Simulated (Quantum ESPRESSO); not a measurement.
# GaP (F-43m): potentials for phonons, part 3 of 3

Wanted: the same phonon run on GaP (F-43m) at several levels.

Quantum ESPRESSO 7.5; DFT LDA, scalar-relativistic, plane waves, PseudoDojo norm-conserving pseudopotentials.

So far, gap on the k-mesh (eV): step 2 (a first look) 1.50; step 3 (relaxing the cell and atoms) 1.41; step 4 (ground state) 1.39; step 8 (relaxation, LDA, JTH PAW, LDA JTH, Quantum ESPRESSO) 1.40; step 9 (ground state, LDA, JTH PAW, LDA JTH, Quantum ESPRESSO) 1.38. The relaxed cell has a = 5.390 Å (conventional setting).

## 10. Zone-centre response, LDA, JTH PAW

Level of this step: DFT LDA, scalar-relativistic, plane waves, JTH PAW pseudopotentials (Quantum ESPRESSO).

It starts from a fresh copy of the ground state of step 9.

Contents of ph.in:

```
phonons
&INPUTPH
  prefix = 'x'
  outdir = './tmp'
  fildyn = 'g.dyn'
  tr2_ph = 1.0d-18
  epsil  = .true.
/
0.000000000000 0.000000000000 0.000000000000
```

Launch:

```console
OMP_NUM_THREADS=1 mpirun -n 8 ph.x -nk 8 -in ph.in > ph.out
```

The program printed:

```text
[banners, grids, parts of the stress and lines that vanish by symmetry left out]
[banner, memory and clock lines left out]
Program PHONON v.7.5

[...]
Exchange-correlation= PW
                           (   1   4   0   0   0   0   0)
[...]
kinetic-energy cut-off    =      50.0000  Ry
     charge density cut-off    =     250.0000  Ry
     convergence threshold     =      1.0E-18
[...]
Exchange-correlation= PW
                           (   1   4   0   0   0   0   0)
[...]
q = (   0.0000000   0.0000000   0.0000000 )
     25 Sym.Ops. (with q -> -q+G )
     G cutoff =  656.9007  (  17573 G-vectors)     FFT grid: ( 40, 40, 40)
     G cutoff =  525.5205  (  12627 G-vectors)  smooth grid: ( 36, 36, 36)
     number of k points=    72
[...]
Mode symmetry, T_d (-43m)  point group:
[...]
Dielectric constant
[...]
End of electric fields calculation
          Dielectric constant in cartesian axis
[...]
Ey  (        0.00000        2.05312        0.00000 )
      Ez  (        0.00000        0.00000        2.05312 )
           atom    2  P     Mean Z*:       -2.07042
      Ex  (       -2.07042        0.00000       -0.00000 )
      Ey  (        0.00000       -2.07042       -0.00000 )
      Ez  (       -0.00000       -0.00000       -2.07042 )
          Effective charges Sum: Mean:       -0.01730
[...]
Effective charges (d Force / dE) in cartesian axis with asr applied:
           atom    1  Ga    Mean Z*:        2.06177
[...]
atom    2  P     Mean Z*:       -2.06177
[...]
q = (    0.000000000   0.000000000   0.000000000 )
[...]
freq (    1) =       0.029322 [THz] =       0.978061 [cm-1]
     freq (    2) =       0.029322 [THz] =       0.978061 [cm-1]
     freq (    3) =       0.029322 [THz] =       0.978061 [cm-1]
     freq (    4) =      10.944165 [THz] =     365.058047 [cm-1]
     freq (    5) =      10.944165 [THz] =     365.058047 [cm-1]
     freq (    6) =      10.944165 [THz] =     365.058047 [cm-1]
[...]
Mode symmetry, T_d (-43m)  point group:
     freq (   1-   3) =          1.0  [cm-1]   --> T_2  G_15 P_4   I+R
     freq (   4-   6) =        365.1  [cm-1]   --> T_2  G_15 P_4   I+R
```

The job ended after 82 s (8 MPI ranks of Intel Xeon at 2.70GHz, shared host).

Read from the output:

* miss of the charge sum rule: 0.01730 e
* largest acoustic frequency at the zone centre before the sum rule: 0.98 cm⁻¹
* highest optical zone-centre mode (no LO-TO term): 365.1 cm⁻¹
* lowest optical zone-centre mode: 365.1 cm⁻¹
* mean high-frequency dielectric constant: 10.75
* largest Born charge in size (third of the trace): 2.070 e

Born charge (rows field, columns displacement), before the sum rule (e), principal values of the symmetric part by kind of site:

```
atom  atoms with these values    low  middle   high   mean
 Ga1                        1   2.05    2.05   2.05   2.05
  P2                        1  -2.07   -2.07  -2.07  -2.07
```

In full for P2:

```
-2.07  0.00  0.00
 0.00 -2.07  0.00
 0.00  0.00 -2.07
```

The acoustic modes at Γ come out as far as 1.0 cm⁻¹ from zero, where they should vanish, a small numerical error; the Born charges miss their sum rule by 0.017 e, which is good.

## 11. Zone-centre analysis, LDA, JTH PAW

Contents of dynmat.in:

```
&INPUT
  fildyn = 'g.dyn'
  asr    = 'simple'
  fileig = 'dynmat.eig'
  lperm  = .true.
/
```

Launch:

```console
dynmat.x -in dynmat.in > dynmat.out
```

The program printed:

```text
[banners, grids, parts of the stress and lines that vanish by symmetry left out]
[banner, memory and clock lines left out]
Program DYNMAT v.7.5

     Reading Dynamical Matrix from file g.dyn
     ...Force constants read
     ...epsilon and Z* read
     A direction for q was not specified:TO-LO splitting will be absent

     Polarizability (A^3 units)
     multiply by 0.235370 for Clausius-Mossotti correction
        30.355235   -0.000000    0.000000
         0.000000   30.355235    0.000000
[...]
IR activities are in (D/A)^2/amu units

# mode   [cm-1]    [THz]      IR
    1      0.00    0.0000    0.0000
    2      0.00    0.0000    0.0000
    3      0.00    0.0000    0.0000
    4    365.06   10.9441    4.5729
    5    365.06   10.9441    4.5729
    6    365.06   10.9441    4.5729

Electronic dielectric permittivity tensor (relative, adimensional)
[...]
... with zone-center polar mode contributions
[...]
0.000000   12.615712    0.000000
         0.000000    0.000000   12.615712
```

The job ended after 0.64 s (1 thread).

This step gave:

```
mean static dielectric constant : 12.62
```

Unit eigenvectors of the mass-weighted matrix after the sum rule; no LO-TO term. Modes at Γ, with each element's share of the kinetic energy:

```
mode  frequency (cm⁻¹)  symmetry  Ga %  P %
   1               0.0  acoustic    69   31
   2               0.0  acoustic    69   31
   3               0.0  acoustic    69   31
   4             365.1        T2    31   69
   5             365.1        T2    31   69
   6             365.1        T2    31   69
```

With LDA and JTH PAW the highest optical mode lies at 365 cm⁻¹, -0.0 % from the first level, in a cell 0.1 % larger.

## 12. The ladder

Simple sum rule. Levels:

```
functional                  potentials  ecutwfc (Ry)    k mesh  volume (Å³/atom)  pressure (GPa)  gap (eV)  optical mode 1 (cm⁻¹)  optical mode 2 (cm⁻¹)  optical mode 3 (cm⁻¹)  mean ε∞  CPU time (s)
       LDA  PseudoDojo norm-conserving            80  12x12x12             19.55           -0.02     1.393                  365.2                  365.2                  365.2    10.79          2699
       LDA                     JTH PAW            50  12x12x12             19.57            0.01     1.384                  365.1                  365.1                  365.1    10.75         702.7
```

## 13. Summary of results

```json
{"space group after relaxation": "F-43m", "volume per atom": "19.5 Å³", "gap on the k-mesh": "1.39 eV", "highest optical zone-centre mode (no LO-TO term)": "365.2 cm⁻¹", "highest mode moved by the LO-TO term": "395.3 cm⁻¹", "mean high-frequency dielectric constant": "10.8", "largest Born charge in size (third of the trace)": "2.06 e", "mean static dielectric constant": "12.6", "imaginary optical modes at the zone centre, first level (no q mesh in this session)": "none", "highest listed optical mode, LDA with PseudoDojo NC": "365.2 cm⁻¹", "highest listed optical mode, LDA with JTH PAW": "365.1 cm⁻¹"}
```

**Reading.** Counted from their means, the levels span 0.1 % in volume and 0.0 % in the highest listed mode, with one functional throughout. Left out of this account: PBE+D3(BJ) with GBRV ultrasoft, since it is gradient-corrected and no frozen-mode check or second program bears its response out; PBE with PseudoDojo NC, since it is gradient-corrected and no frozen-mode check or second program bears its response out; Wu-Cohen GGA with GBRV ultrasoft, since it is gradient-corrected and no frozen-mode check or second program bears its response out; vdW-DF-cx with GBRV ultrasoft, since it is gradient-corrected and no frozen-mode check or second program bears its response out. What is said of the levels holds for those shown. At the LDA level the optical modes of GaP (F-43m) at the zone centre (no LO-TO term) lie at 365 cm⁻¹. Along the directions run, the highest mode that the macroscopic field moves lies at 395 cm⁻¹. Lattice motion raises the mean dielectric constant from 10.79 to 12.64. The Born charge of Ga is 2.046 e against a formal charge of +3: moving the atom carries less polarisation than a rigid ion would, as is usual in tetrahedral, largely covalent crystals. The Lyddane-Sachs-Teller relation holds: (ωLO/ωTO)² is 1.17 and ε₀/ε∞ is 1.17. These are harmonic frequencies at zero temperature: anharmonic shifts and linewidths and thermal expansion are left out.

Comparison with the measured values:

| quantity | measured | LDA PseudoDojo norm-conserving, Quantum ESPRESSO | LDA JTH, Quantum ESPRESSO |
| --- | --- | --- | --- |
| static dielectric constant (mean of the tensor) | 11.147 | 12.64 (+13.4 %) | 12.62 (+13.2 %) |
| Raman mode, TO at Gamma (cm⁻¹) | 367.3 | 365 (-0.6 %) | 365 (-0.6 %) |
| infrared mode, TO at Gamma (cm⁻¹) | 366.3 | 365 (-0.3 %) | 365 (-0.3 %) |

Measured values from arxiv:2105.06662 (2021).

How well it matches: The static dielectric constant is off by +13.4 % at LDA PseudoDojo norm-conserving, Quantum ESPRESSO: fair agreement. The Raman mode is off by -0.6 % at LDA PseudoDojo norm-conserving, Quantum ESPRESSO: good agreement. The infrared mode is off by -0.3 % at LDA PseudoDojo norm-conserving, Quantum ESPRESSO: good agreement. The grades are ours: good and fair within 10 and 25 % for the static dielectric constant, 3 and 7 % for the Raman mode and 3 and 7 % for the infrared mode. Zero-point motion and thermal expansion (measured at up to 300 K) are not in the computed static dielectric constant, Raman mode and infrared mode.

[Host names and launcher messages were left out of these logs when they were recorded.]

[Logs are printed without paths, hosts, clocks, repeated set-up lines and the standing remarks that a program may print on its own settings, such as how far it seeks lower states.]

[Hosts, paths, dates, database ids (printed as entryN), source tags and the programs' standing remarks are cut or masked in the printed files.]
